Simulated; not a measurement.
# Angle-resolved view of monolayer LuBrO, part 3 of 3

Wanted: the bands by layer, the work function or ionisation potential, and valence spectra of monolayer LuBrO.

DFT, r2SCAN, plane-wave PAW, default files, scalar-relativistic (the session's first sound run).

So far, gap on the k-mesh (eV): step 2 (the crystal that the slab is cut from) 4.76.

### Step 5. With spin–orbit coupling

This step: DFT, r2SCAN, plane-wave PAW, default files, with spin-orbit coupling.

Spin–orbit coupling splits and shifts levels of heavy atoms, so the bands are solved again with spinors.

The input, input.yaml:

```yaml
crystal:
  lattice:
    - [3.7646, 0.0, 0.0]
    - [0.0, 3.7646, 0.0]
    - [0.0, 0.0, 20.4835656]
  atoms:
    - { symbol: Br, position: [0.0, 0.5, 0.6343055328] }
    - { symbol: Lu, position: [0.5, 0.0, 0.5536862373] }
    - { symbol: O, position: [0.5, 0.5, 0.5] }
    - { symbol: O, position: [0.0, 0.0, 0.5] }
    - { symbol: Lu, position: [0.0, 0.5, 0.4463137627] }
    - { symbol: Br, position: [0.5, 0.0, 0.3656944672] }
kpoints:
  mp_grid: { grid: [8, 8, 1] }
  band_path:
    path: [[0.5, 0.5, 0.0], [0.0, 0.0, 0.0], [0.5, 0.0, 0.0], [0.5, 0.5, 0.0]]
    npoints: 20
scf:
  occupations: { method: fermi_dirac, width: 0.02 }
  n_extra_bands: 18
hamiltonian:
  xc: r2scan
  pseudopotentials: { kind: paw_fr }
output:
  forces: true
  write_potential: true
  volumetric_format: []
  fatbands: true
magnetization:
  noncollinear: true
  spin_orbit: true
```

Started as:

```console
> dft run input.yaml --threads 4 --pin off --max-ram 12288MiB --backend cpu --events-out ev --progress --plain --runs-dir out
```

Wall time 3 min (4 threads of Intel Xeon Platinum 8375C at 2.90GHz (Ice Lake), shared host); peak memory 3.6 GiB.

Numbers from this step:

```yaml
free_energy: -36167.3040 eV
fermi_energy: 1.223 eV
gap_on_the_k_mesh: 4.927 eV
gap_on_the_path: 4.927 eV
least_direct_gap_on_the_path: 4.927 eV
valence_top_on_path: 0 eV
ionisation_potential_upper_face: 7.435 eV
upper_vacuum_level_less_the_lowest_empty_level_kohn_sham_affinity: 2.507 eV
ionisation_potential_lower_face: 7.435 eV
```

The electronic bands at the labelled points (eV, zero at the valence-band maximum; v1 is the highest filled band, c1 the lowest empty one):

| point | v4 | v3 | v2 | v1 |
| --- | --- | --- | --- | --- |
| M | -0.49 | -0.49 | -0.49 | -0.49 |
| halfway | -0.45 | -0.45 | -0.25 | -0.25 |
| Γ | -0.15 | -0.15 | 0.00 | 0.00 |
| halfway | -0.36 | -0.36 | -0.14 | -0.14 |
| X | -0.27 | -0.27 | -0.27 | -0.27 |
| halfway | -0.64 | -0.64 | -0.60 | -0.60 |
| M | -0.49 | -0.49 | -0.49 | -0.49 |

The two runs compared:

| quantity | this run | base run | difference |
| --- | --- | --- | --- |
| ionisation potential, upper face (eV) | 7.4347 | 7.5743 | -0.140 |
| upper vacuum level less the lowest empty level (Kohn–Sham affinity) (eV) | 2.5073 | 2.5048 | 0.00250 |
| gap on the k-mesh (eV) | 4.9273 | 5.0695 | -0.142 |

The two runs differ clearly in the gap on the k-mesh: 4.93 eV against 5.07 eV.

### Step 6. Constant-energy maps

This step: DFT, r2SCAN, plane-wave PAW, default files, scalar-relativistic.

Analysers record intensity over the zone at fixed energy, so the same weights are taken on a square grid of wave vectors.

The input, input.yaml:

```yaml
crystal:
  lattice:
    - [3.7646, 0.0, 0.0]
    - [0.0, 3.7646, 0.0]
    - [0.0, 0.0, 20.4835656]
  atoms:
    - { symbol: Br, position: [0.0, 0.5, 0.6343055328] }
    - { symbol: Lu, position: [0.5, 0.0, 0.5536862373] }
    - { symbol: O, position: [0.5, 0.5, 0.5] }
    - { symbol: O, position: [0.0, 0.0, 0.5] }
    - { symbol: Lu, position: [0.0, 0.5, 0.4463137627] }
    - { symbol: Br, position: [0.5, 0.0, 0.3656944672] }
kpoints:
  mp_grid: { grid: [8, 8, 1] }
scf:
  occupations: { method: fermi_dirac, width: 0.02 }
  n_extra_bands: 9
hamiltonian:
  xc: r2scan
  pseudopotentials: { kind: paw }
output:
  forces: true
  write_potential: true
  volumetric_format: []
  eigenstates:
    kpoints:
      - [0.3798749, 0.3798749, 0.0]
      - [0.4418874, 0.3798749, 0.0]
      - [-0.4961001, 0.3798749, 0.0]
      - [-0.4340876, 0.3798749, 0.0]
      - [-0.3720751, 0.3798749, 0.0]
      - [-0.3100626, 0.3798749, 0.0]
      # [... 58 more points ...]
      - [0.0, -0.0620125, 0.0]
      - [0.0, 0.0, 0.0]
    e_range: [-3.0, 1.5]
    unfold:
      supercell_matrix: [[1, 0, 0], [0, 1, 0], [0, 0, 1]]
      layers:
        axis: 3
        edges: [0.170416, 0.447062, 0.447162, 0.552838, 0.552938, 0.829583]
```

It took 23 s on 4 threads; peak memory 1.4 GiB.

Numbers from this step:

```
free energy                                                         : -36223.9017 eV
Fermi energy                                                        : 1.165 eV
gap on the k-mesh                                                   : 5.069 eV
ionisation potential, upper face                                    : 7.574 eV
upper vacuum level less the lowest empty level (Kohn–Sham affinity) : 2.505 eV
ionisation potential, lower face                                    : 7.574 eV
```

### Step 7. Spin texture

This step: DFT, r2SCAN, plane-wave PAW, default files, with spin-orbit coupling.

Spinor states on a small grid round the zone centre. With an inversion centre and no moments every level is a pair of opposite spins, so no net spin is expected.

The input, input.yaml:

```yaml
crystal:
  lattice:
    - [3.7646, 0.0, 0.0]
    - [0.0, 3.7646, 0.0]
    - [0.0, 0.0, 20.4835656]
  atoms:
    - { symbol: Br, position: [0.0, 0.5, 0.6343055328] }
    - { symbol: Lu, position: [0.5, 0.0, 0.5536862373] }
    - { symbol: O, position: [0.5, 0.5, 0.5] }
    - { symbol: O, position: [0.0, 0.0, 0.5] }
    - { symbol: Lu, position: [0.0, 0.5, 0.4463137627] }
    - { symbol: Br, position: [0.5, 0.0, 0.3656944672] }
kpoints:
  mp_grid: { grid: [8, 8, 1] }
  band_path:
    path:
      - [-0.2396619, -0.2396619, 0.0]
      - [-0.1797464, -0.2396619, 0.0]
      - [-0.1198309, -0.2396619, 0.0]
      - [-0.0599155, -0.2396619, 0.0]
      - [0.0, -0.2396619, 0.0]
      - [0.0599155, -0.2396619, 0.0]
      # [... 73 more points ...]
      - [0.1797464, 0.2396619, 0.0]
      - [0.2396619, 0.2396619, 0.0]
    npoints: 1
scf:
  occupations: { method: fermi_dirac, width: 0.02 }
  n_extra_bands: 18
hamiltonian:
  xc: r2scan
  pseudopotentials: { kind: paw_fr }
output:
  forces: true
  write_potential: true
  volumetric_format: []
  fatbands: true
magnetization:
  noncollinear: true
  spin_orbit: true
```

It took 4.1 min on 4 threads; peak memory 4 GiB; 16 min of CPU time.

Numbers from this step:

| Quantity | Value |
| --- | --- |
| free energy | -36167.3040 eV |
| Fermi energy | 1.223 eV |
| gap on the k-mesh | 4.927 eV |
| ionisation potential, upper face | 7.435 eV |
| upper vacuum level less the lowest empty level (Kohn–Sham affinity) | 2.507 eV |
| ionisation potential, lower face | 7.435 eV |

The spin that the program lists for each member of a degenerate pair is arbitrary, and the pair's sum vanishes, so no texture is drawn.

### Step 8. What came out

```yaml
ionisation_potential: 7.57 eV
electron_affinity_kohn_sham: 2.50 eV
```

The valence top of monolayer LuBrO lies 7.57 eV below the vacuum and the lowest empty level 2.50 eV without spin–orbit coupling (7.43 and 2.51 eV with it). The gap on the path is direct at Γ. The scalar-relativistic gap is 0.31 eV wider than in the crystal as given, the usual direction, since the bands that disperse along the stacking narrow in few sheets; relaxation of the sheet may add to it. At 21.2 eV the valence spectrum has its highest listed peaks within 10.8 eV at 0.5 eV (Br 4p), 1.6 eV (Br 4p), 2.2 eV (Br 4p) and 3.1 eV (O 2p). At 1486.7 eV the valence spectrum has its highest listed peak within 13 eV at 2.2 eV (Lu 4f). The shell named is the one with most of the intensity, cross sections included, not always the one with most states there. With spin-orbit coupling on, the ionisation potential moves from 7.57 to 7.43 eV. The affinity uses the Kohn–Sham gap, which is too small, so the true affinity is lower and the true ionisation potential usually higher.

[Logs are printed without paths, hosts, clocks, repeated set-up lines and the standing remarks that a program may print on its own settings, such as how far it seeks lower states.]

[Hosts, paths, dates, database ids (printed as entryN), source tags and the programs' standing remarks are cut or masked in the printed files.]

[Maps of the electrostatic potential energy from the program leave out the sawtooth potential of an applied field or a dipole correction, so their vacuum need not be flat; work functions include it.]
